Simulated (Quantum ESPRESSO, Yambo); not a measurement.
# Excitons of InP (P6_3mc): kernels and approximations, part 3 of 4

Aim: follow the lowest exciton of InP (P6_3mc) as the mesh is refined.

Quantum ESPRESSO 7.5 and Yambo 5.3.0; LDA and many-body steps on it, plane waves. Known limits of the many-body steps: not at the basis limit; mesh may overstate the screening; no spin-orbit coupling; bindings not settled in the k mesh.

So far. Step 8 (Triplet (no exchange term)): The lowest triplet lies at 1.259 eV; without spin-orbit coupling triplets are dark, so no spectrum is read. Step 9 (Empty states on the mesh, 9×9×4 mesh, 50 bands): On this mesh the gap is 0.417 eV.

### Step 11. k mesh (9×9×4)

This step: Bethe-Salpeter equation on LDA with a scissors shift, plane waves, norm-conserving pseudopotentials.

Contents of bse6.in:

```
optics
bss
bse
em1s
dipoles
rim_cut
RandQpts= 1000000
RandGvec= 1 RL
Chimod= "HARTREE"
BSKmod= "SEX"
BSEmod= "resonant"
BSSmod= "d"
BSENGexx= 20 Ry
BSENGBlk= 4 Ry
% BSEQptR
 1 | 1 |
%
% BSEBands
 22 | 28 |
%
% BEnRange
 0 | 4 | eV
%
% BDmRange
 0.1 | 0.1 | eV
%
BEnSteps= 81
% BLongDir
 1 | 0 | 0 |
%
% BndsRnXs
 9 | 50 |
%
NGsBlkXs= 4 Ry
% LongDrXs
 1 | 1 | 1 |
%
% KfnQP_E
 0.887 | 1.0 | 1.0 |
%
WRbsWF
FFTGvecs= 36 Ry
```

Command:

```console
> OMP_NUM_THREADS=1 mpirun -n 4 yambo -F bse6.in -J bse6 -C bse6 > bse6.log
```

The log of the run:

```text
 Yambo, version 5.3.0

 [02] CORE Variables Setup
 =========================

  [... cell, symmetries and grids as in the set-up ...]

  [02.05] Energies & Occupations
  ==============================

  [X] === General ===
  [X] Electronic Temperature                        :  0.000000  0.000000 [eV K]
  [X] Bosonic    Temperature                        :  0.000000  0.000000 [eV K]
  [X] Finite Temperature mode                       : no
  [X] El. density                                   :  0.50529E+24 [cm-3]
  [X] Fermi Level                                   :  7.797058 [eV]

  [X] === Gaps and Widths ===
  [X] Conduction Band Min                           :  0.416762 [eV]
  [X] Valence Band Max                              :  0.000000 [eV]
  [X] Filled Bands                                  :  26
  [X] Empty Bands                                   :   27   50
  [X] Direct Gap                                    :  0.416762 [eV]
  [X] Direct Gap localized at k                     :  1
  [X] Indirect Gap                                  :  0.416762 [eV]
  [X] Indirect Gap between kpts                     :  1  1
  [X] Last valence band width                       :  2.308203 [eV]
  [X] 1st conduction band width                     :  2.719546 [eV]

 [03] Transferred momenta grid and indexing
 ==========================================

 [BZ sampling] Q-grid is User defined and/or read from the database

 IBZ Q-points                                      :   43
 BZ  Q-points                                      :   324

 K/Q-points units:
 rlu = crystal or reduced units; cc = cartesian coordinates; iku = interal k-units

 Q [ 1]         [rlu]:  0.000000  0.000000  0.000000
 Q [ 2]         [rlu]:  0.000000  0.000000  0.250000
[...]
X matrix size                                    :  111
  X band range                                     :    9   50
  X e/h energy range                               : -1.000000 -1.000000 [eV]
  X Time ordering                                  : T
  X Hxc Kernel                                     : HARTREE
  X Drude frequency                                :  0.000000  0.000000
  X poles                                          :  100.0000 [o/o]
  RL vectors in the sum                            :  2551
  [r,Vnl] included                                 : yes
  Field direction                                  :  0.577350E-5  0.577350E-5  0.577350E-5
  BZ energy Double Grid                            : no
  BZ energy DbGd points                            : 0
  BZ Q point size factor                           : -1.000000
  X Optical Averaged directions                    : none

 [08] Bethe Salpeter Equation driver
 ===================================

  [08.01] Bethe Salpeter Equation @q1
  ===================================

   [08.01.01] Transition pre-analysis @q1
   ======================================

   [08.01.02] Transition Groups build-up @q1
   =========================================

   [BSK] Transition groups (total):   86
   [BSK] Size (resonant):   3240
   [BSK]         (total):   3240
   [BSK] N. of matrices :  1

   [08.01.03] Loading Dipoles @q1
   ==============================

   [08.01.04] Independent Particles properties @q1
   ===============================================

   ==========================================================

   [BSE] Exchange components :  1123
   [BSE] Correlation components :   111   525

    [08.01.05.01] Screened interaction header I/O
    =============================================

    [08.01.05.02] Main kernel loop
    ==============================

    [08.01.05.03] Wave-Function Phases
    ==================================

    [BSE] WF phases found       :  86.43411 [o/o]

   [08.01.06] BSE solver(s) @q1
   ============================

   [08.01.07] Diago Solver @q1
   ===========================

 [11] Game Over & Game summary
```

Hardware: 4 MPI ranks of Arm Neoverse V1, shared host.

Numbers from this step:

```
transitions in the window                                      : 3240
direct gap of the transition levels                            : 1.304 eV
lowest state                                                   : 1.253 eV
first strong exciton (over a fiftieth of the strongest listed) : 1.253 eV
binding of the lowest state below the direct gap               : 0.05035 eV
Coulomb term of one mesh cell                                  : 0.06491 eV
```

The binding is 0.78 times the screened Coulomb term of one mesh cell (0.06 eV), so it is not shown settled.

The lowest state lies at 1.253 eV, 0.050 eV under the direct gap.

Field along x; broadening 0.1 eV; transition window only. Limits: finite bands, cutoff and mesh; no spin-orbit coupling; exciton not shown settled in the k mesh. Table of ε₂ by photon energy; read off at these points:

| photon energy (eV) | BSE | no electron-hole interaction |
| --- | --- | --- |
| 0.00 | 0.265 | 0.229 |
| 0.15 | 0.324 | 0.278 |
| 0.30 | 0.410 | 0.347 |
| 0.40 | 0.491 | 0.412 |
| 0.55 | 0.678 | 0.558 |
| 0.70 | 1.02 | 0.816 |
| 0.85 | 1.77 | 1.34 |
| 0.95 | 2.90 | 2.08 |
| 1.10 | 8.49 | 5.25 |
| 1.25 | 28.0 | 20.5 |
| 1.40 | 9.11 | 13.8 |
| 1.50 | 4.25 | 5.64 |
| 1.65 | 2.07 | 2.31 |
| 1.80 | 1.44 | 1.40 |
| 1.95 | 1.34 | 1.13 |
| 2.05 | 1.54 | 1.15 |
| 2.20 | 2.90 | 1.65 |
| 2.35 | 6.28 | 4.23 |
| 2.50 | 4.92 | 3.57 |
| 2.60 | 6.21 | 4.26 |
| 2.75 | 6.38 | 3.57 |
| 2.85 | 10.5 | 4.89 |
| 2.90 | 10.4 | 6.52 |
| 3.05 | 7.67 | 6.57 |
| 3.15 | 10.1 | 5.17 |
| 3.30 | 11.9 | 7.50 |
| 3.45 | 11.6 | 8.30 |
| 3.60 | 15.2 | 8.55 |
| 3.70 | 19.9 | 9.96 |
| 3.75 | 20.7 | 11.3 |
| 3.85 | 15.5 | 17.0 |
| 4.00 | 16.0 | 13.0 |

The window of bands is narrower than in the first exciton run, so this row is not like for like with it.

The program warns that the window of bands cuts a degenerate level, which breaks the symmetry of states and spectrum.

### Step 12. Triplet (no exchange term)

bse7.in, as its differences from bse6.in of step 11:

```diff
@@ -12,3 +12,3 @@
 BSSmod= "d"
-BSENGexx= 20 Ry
+BSENGexx= 1 RL
 BSENGBlk= 4 Ry
```

Command:

```console
> OMP_NUM_THREADS=1 mpirun -n 4 yambo -F bse7.in -J bse7,bse6_W -C bse7 > bse7.log
```

The log of the run:

```text
 Yambo, version 5.3.0

 [02] CORE Variables Setup
 =========================

  [... cell, symmetries and grids as in the set-up ...]

  [02.05] Energies & Occupations
  ==============================

  [X] === General ===
  [X] Electronic Temperature                        :  0.000000  0.000000 [eV K]
  [X] Bosonic    Temperature                        :  0.000000  0.000000 [eV K]
  [X] Finite Temperature mode                       : no
  [X] El. density                                   :  0.50529E+24 [cm-3]
[...]
18.01011  18.78871

 [06] Dipoles
 ============

  [06.01] Setup: observables and procedures
  =========================================

  [WARNING] [r,Vnl^pseudo] included in position and velocity dipoles.

  [WARNING] In case H contains other non local terms, these are neglected

 [07] Static Dielectric Matrix
 =============================

    [08.01.05.02] Main kernel loop
    ==============================

    [08.01.05.03] Wave-Function Phases
    ==================================

    [BSE] WF phases found       :  86.43411 [o/o]

   [08.01.06] BSE solver(s) @q1
   ============================

   [08.01.07] Diago Solver @q1
   ===========================

 [11] Game Over & Game summary
```

Hardware: 4 MPI ranks.

The lowest triplet lies at 1.250 eV; without spin-orbit coupling triplets are dark, so no spectrum is read.

The program warns that the window of bands cuts a degenerate level, which breaks the symmetry of states and spectrum.

### Step 13. Empty states on the mesh, 9×9×6 mesh, 50 bands

This step: Quantum ESPRESSO 7.5; DFT, LDA, plane waves, norm-conserving pseudopotentials.

Contents of pw.in:

```
&control
  calculation = 'nscf'
  prefix = 'x'
  outdir = 'o'
  pseudo_dir = 'pseudo'
/
&system
  ibrav = 0
  nat = 4
  ntyp = 2
  ecutwfc = 80.0
  nbnd = 50
  force_symmorphic = .true.
/
&electrons
  conv_thr = 1e-9
  electron_maxstep = 80
  diago_full_acc = .true.
  diago_thr_init = 5e-6
/
ATOMIC_SPECIES
  In 114.82 In.upf
  P 30.974 P.upf
CELL_PARAMETERS angstrom
  4.1681106533 -0.0000000000 0.0000000000
  -2.0840553266 3.6096897115 0.0000000000
  0.0000000000 0.0000000000 6.8399900700
ATOMIC_POSITIONS crystal
  In 0.6666666667 0.3333333333 0.5001962500
  In 0.3333333333 0.6666666667 0.0001962500
  P 0.6666666667 0.3333333333 0.8748047500
  P 0.3333333333 0.6666666667 0.3748047500
K_POINTS automatic
  9 9 6 0 0 0
```

Command:

```console
> OMP_NUM_THREADS=1 mpirun -n 4 pw.x -nk 4 -in pw.in > pw.out
```

The log of the run:

```text
[banner, memory and clock lines left out]
Program PWSCF v.7.5 starts

     Atomic positions and unit cell read from directory:
     o/x.save/

     Message from routine setup:
     using ibrav=0 with symmetry is DISCOURAGED, use correct ibrav instead

     G-vector sticks info

     bravais-lattice index     =            0
     lattice parameter (alat)  =       7.8766  a.u.
     unit-cell volume          =     694.4823 (a.u.)^3
     number of atoms/cell      =            4
     number of atomic types    =            2
     number of electrons       =        52.00
[...]
-106.9257-106.9257 -65.5162 -65.5160 -65.5152 -65.5152 -65.5152 -65.5152
[...]
23.8588  25.2335

          k = 0.0000 0.0000 0.2031 (  8413 PWs)   bands (ev):

  -106.9257-106.9257 -65.5161 -65.5161 -65.5152 -65.5152 -65.5152 -65.5152
[...]
12.6164  13.8656  15.9362  16.3314  16.3314  17.0955  18.0192  18.0192
    18.9471  19.1383  19.1383  20.5009  21.2882  21.2882  23.3369  23.5571
    24.8509  25.5807

          k = 0.0000 0.0000-0.3047 (  8364 PWs)   bands (ev):

     [... further k-points ...]

     highest occupied, lowest unoccupied level (ev):     7.7971    8.2138

     XML data file, pseudopotentials, collected wavefunctions
```

Elapsed: 41 s, on 4 MPI ranks; peak memory 0.4 GiB; 2.7 min of CPU time.

This step gave:

* gap: 0.4168 eV
* k of the valence top: 0, 0, 0
* k of the conduction bottom: 0, 0, 0
* least direct gap: 0.4168 eV
* k points computed: 62
* lowest point of the top converged band, above the valence top: 15.90 eV

On this mesh the gap is 0.417 eV.

### Step 14. Conversion and set-up

This step: Yambo 5.3.0; conversion and set-up on LDA, plane waves, norm-conserving pseudopotentials.

Command:

```console
> (cd o/x.save; p2y > p2y.log; mv SAVE ../..); yambo > setup.log
```

The log of the run:

```text
 Yambo, version 5.3.0

 [02] CORE Variables Setup
 =========================

  [02.01] Unit cells
  ==================

  Cell kind             :  HCP
  Atoms in the cell     :  In  P
  number of In atoms    :  2
  number of P  atoms    :  2

  List of atomic masses
  Mass of In    :  114.8200
  Mass of P     :  30.97400

  List of atomic coordinates    : [cc]
  In1       :  3.938294  2.273775  6.465391  order 1
  In2       : -0.33084E-09   4.5475      0.25367E-02  order 2
  P1       :   3.93829   2.27377  11.30747  order 3
[...]
Q [ 1]         [rlu]:  0.000000  0.000000  0.000000
 Q [ 2]         [rlu]:  0.000000  0.000000  0.166667
 Q [ 3]         [rlu]:  0.000000  0.000000  0.333333
[...]
Q [ 8]         [rlu]:  0.12223E-16  0.11111     -0.50000
 Q [ 9]         [rlu]:  0.24447E-16  0.22222       0.0000
 Q [10]         [rlu]:  0.24447E-16  0.22222      0.16667
     [... 38 further rows ...]
 Q [49]         [rlu]: -0.12223E-16 -0.11111      0.16667
 Q [50]         [rlu]: -0.12223E-16 -0.11111      0.33333

 Remaining 12 points informations can be written running with -fatlog

  [03.01] X indexes
  =================

   [03.01.01] Sigma indexes
   ========================

 [06] Game Over & Game summary
```

### Step 15. k mesh (9×9×6)

This step: Bethe-Salpeter equation on LDA with a scissors shift, plane waves, norm-conserving pseudopotentials.

bse9.in, as its differences from bse7.in of step 12:

```diff
@@ -12,3 +12,3 @@
 BSSmod= "d"
-BSENGexx= 1 RL
+BSENGexx= 20 Ry
 BSENGBlk= 4 Ry
@@ -18,3 +18,3 @@
 % BSEBands
- 22 | 28 |
+ 24 | 28 |
 %
```

Command:

```console
> OMP_NUM_THREADS=1 mpirun -n 4 yambo -F bse9.in -J bse9 -C bse9 > bse9.log
```

The log of the run:

```text
 Yambo, version 5.3.0

 [02] CORE Variables Setup
 =========================

  [... cell, symmetries and grids as in the set-up ...]

  [02.05] Energies & Occupations
  ==============================

  [X] === General ===
  [X] Electronic Temperature                        :  0.000000  0.000000 [eV K]
  [X] Bosonic    Temperature                        :  0.000000  0.000000 [eV K]
  [X] Finite Temperature mode                       : no
  [X] El. density                                   :  0.50529E+24 [cm-3]
[...]
[08.01.04] Independent Particles properties @q1
   ===============================================

   ==========================================================

   [BSE] Exchange components :  1123
   [BSE] Correlation components :   111   573

    [08.01.05.01] Screened interaction header I/O
    =============================================

    [08.01.05.02] Main kernel loop
    ==============================

    [08.01.05.03] Wave-Function Phases
    ==================================

    [BSE] WF phases found       :  88.89785 [o/o]

   [08.01.06] BSE solver(s) @q1
   ============================

   [08.01.07] Diago Solver @q1
   ===========================

 [11] Game Over & Game summary
```

This step gave:

```yaml
transitions_in_the_window: 2916
direct_gap_of_the_transition_levels: 1.304 eV
lowest_state: 1.250 eV
first_strong_exciton_over_a_fiftieth_of_the_strongest_listed: 1.250 eV
binding_of_the_lowest_state_below_the_direct_gap: 0.05340 eV
coulomb_term_of_one_mesh_cell: 0.06665 eV
```

The binding is 0.80 times the screened Coulomb term of one mesh cell (0.07 eV), so it is not shown settled.

The lowest state lies at 1.250 eV, 0.053 eV under the direct gap.

The ε₂ has structure finer than the step of the table below, so its rows give means over 0.2 eV, whole bins alone (the curve runs from 0 to 4 eV). Peaks (eV: height): BSE 1.25: 18.9, 2.15: 5.06, 2.85: 9.94, 3.75: 18.8; no electron-hole interaction 1.30: 17.6, 2.95: 7.30, 3.85: 15.4.

Field along x; broadening 0.1 eV; transition window only. Limits: finite bands, cutoff and mesh; no spin-orbit coupling; exciton not shown settled in the k mesh. Table of ε₂ by photon energy; means over each step:

| photon energy (eV) | BSE | no electron-hole interaction |
| --- | --- | --- |
| 0.2 | 0.266 | 0.225 |
| 0.4 | 0.369 | 0.306 |
| 0.6 | 0.571 | 0.459 |
| 0.8 | 1.07 | 0.813 |
| 1.0 | 3.11 | 2.03 |
| 1.2 | 13.5 | 9.57 |
| 1.4 | 7.22 | 10.1 |
| 1.6 | 1.95 | 2.29 |
| 1.8 | 1.35 | 1.19 |
| 2.0 | 2.46 | 1.49 |
| 2.2 | 4.63 | 3.42 |
| 2.4 | 3.73 | 3.35 |
| 2.6 | 3.71 | 2.22 |
| 2.8 | 8.84 | 5.09 |
| 3.0 | 6.49 | 6.24 |
| 3.2 | 7.07 | 3.83 |
| 3.4 | 11.9 | 5.79 |
| 3.6 | 16.6 | 9.89 |
| 3.8 | 17.1 | 13.5 |

The window of bands is narrower than in the first exciton run, so this row is not like for like with it.

The program warns that the window of bands cuts a degenerate level, which breaks the symmetry of states and spectrum.

### Step 16. Triplet (no exchange term)

bse10.in, as its differences from bse9.in of step 15:

```diff
@@ -12,3 +12,3 @@
 BSSmod= "d"
-BSENGexx= 20 Ry
+BSENGexx= 1 RL
 BSENGBlk= 4 Ry
```

Command:

```console
> OMP_NUM_THREADS=1 mpirun -n 4 yambo -F bse10.in -J bse10,bse9_W -C bse10 > bse10.log
```

The log of the run:

```text
 Yambo, version 5.3.0

 [02] CORE Variables Setup
 =========================

  [... cell, symmetries and grids as in the set-up ...]

  [02.05] Energies & Occupations
  ==============================

  [X] === General ===
  [X] Electronic Temperature                        :  0.000000  0.000000 [eV K]
  [X] Bosonic    Temperature                        :  0.000000  0.000000 [eV K]
  [X] Finite Temperature mode                       : no
  [X] El. density                                   :  0.50529E+24 [cm-3]
[...]
[06] Dipoles
 ============

  [06.01] Setup: observables and procedures
  =========================================

  [WARNING] [r,Vnl^pseudo] included in position and velocity dipoles.

  [WARNING] In case H contains other non local terms, these are neglected

 [07] Static Dielectric Matrix
 =============================

    [08.01.05.02] Main kernel loop
    ==============================

    [08.01.05.03] Wave-Function Phases
    ==================================

    [BSE] WF phases found       :  88.89785 [o/o]

   [08.01.06] BSE solver(s) @q1
   ============================

   [08.01.07] Diago Solver @q1
   ===========================

 [11] Game Over & Game summary
```

The lowest triplet lies at 1.248 eV; without spin-orbit coupling triplets are dark, so no spectrum is read.

The program warns that the window of bands cuts a degenerate level, which breaks the symmetry of states and spectrum.

### Step 17. Empty states on the mesh, 12×12×8 mesh, 50 bands

This step: Quantum ESPRESSO 7.5; DFT, LDA, plane waves, norm-conserving pseudopotentials.

pw.in: that of step 13 with these lines changed.

```diff
@@ -33,2 +33,2 @@
 K_POINTS automatic
-  9 9 6 0 0 0
+  12 12 8 0 0 0
```

Command:

```console
> OMP_NUM_THREADS=1 mpirun -n 4 pw.x -nk 4 -in pw.in > pw.out
```

The log of the run:

```text
[banner, memory and clock lines left out]
Program PWSCF v.7.5 starts

     Atomic positions and unit cell read from directory:
     o/x.save/

     Message from routine setup:
     using ibrav=0 with symmetry is DISCOURAGED, use correct ibrav instead

     G-vector sticks info

     bravais-lattice index     =            0
     lattice parameter (alat)  =       7.8766  a.u.
     unit-cell volume          =     694.4823 (a.u.)^3
     number of atoms/cell      =            4
     number of atomic types    =            2
     number of electrons       =        52.00
[...]
4        P      tau(   4) = (  -0.0000000   0.5773503   0.6150654  )

     number of k points=   131

     Number of k-points >= 100: set verbosity='high' to print them.

     Dense  grid:    67105 G-vectors     FFT dimensions: (  45,  45,  75)

     The potential is recalculated from file :
     o/x.save/charge-density

     Starting wfcs are   34 randomized atomic wfcs +   16 random wfcs

     Band Structure Calculation

     End of band structure calculation

     Number of k-points >= 100: set verbosity='high' to print the bands.

     highest occupied, lowest unoccupied level (ev):     7.7971    8.2138

     XML data file, pseudopotentials, collected wavefunctions
```

It took 80 s on 4 MPI ranks; peak memory 0.41 GiB.

This step gave:

| Item | Value |
| --- | --- |
| gap | 0.4168 eV |
| k of the valence top | 0, 0, 0 |
| k of the conduction bottom | 0, 0, 0 |
| least direct gap | 0.4168 eV |
| k points computed | 131 |
| lowest point of the top converged band, above the valence top | 15.90 eV |

On this mesh the gap is 0.417 eV.

### Step 18. Conversion and set-up

This step: Yambo 5.3.0; conversion and set-up on LDA, plane waves, norm-conserving pseudopotentials.

Command:

```console
> (cd o/x.save; p2y > p2y.log; mv SAVE ../..); yambo > setup.log
```

The log of the run:

```text
 Yambo, version 5.3.0

 [02] CORE Variables Setup
 =========================

  [02.01] Unit cells
  ==================

  Cell kind             :  HCP
  Atoms in the cell     :  In  P
  number of In atoms    :  2
  number of P  atoms    :  2

  List of atomic masses
  Mass of In    :  114.8200
  Mass of P     :  30.97400

  List of atomic coordinates    : [cc]
  In1       :  3.938294  2.273775  6.465391  order 1
  In2       : -0.33084E-09   4.5475      0.25367E-02  order 2
  P1       :   3.93829   2.27377  11.30747  order 3
[...]
BZ  Q-points                                      :  1152

 K/Q-points units:
 rlu = crystal or reduced units; cc = cartesian coordinates; iku = interal k-units

 Q [  1]        [rlu]:  0.000000  0.000000  0.000000
 Q [  2]        [rlu]:  0.000000  0.000000  0.125000
 Q [  3]        [rlu]:  0.000000  0.000000  0.250000
[...]
[... 38 further rows ...]
 Q [ 49]        [rlu]:  0.083333  0.250000  0.375000
 Q [ 50]        [rlu]:  0.083333  0.250000 -0.500000

 Remaining 81 points informations can be written running with -fatlog

  [03.01] X indexes
  =================

   [03.01.01] Sigma indexes
   ========================

 [06] Game Over & Game summary
```

Hardware: 1 MPI rank.

[end of part 3 of 4]

[Paths, hosts, dates, memory and timing lines, banners, echoed tables and standing remarks are left out of the program output.]

[Logs are printed without paths, hosts, clocks, repeated set-up lines and the standing remarks that a program may print on its own settings, such as how far it seeks lower states.]

[Runs of the session that timed out or met a known fault of the program may be left out.]

[Hosts, paths, dates, database ids (printed as entryN), source tags and the programs' standing remarks are cut or masked in the printed files.]
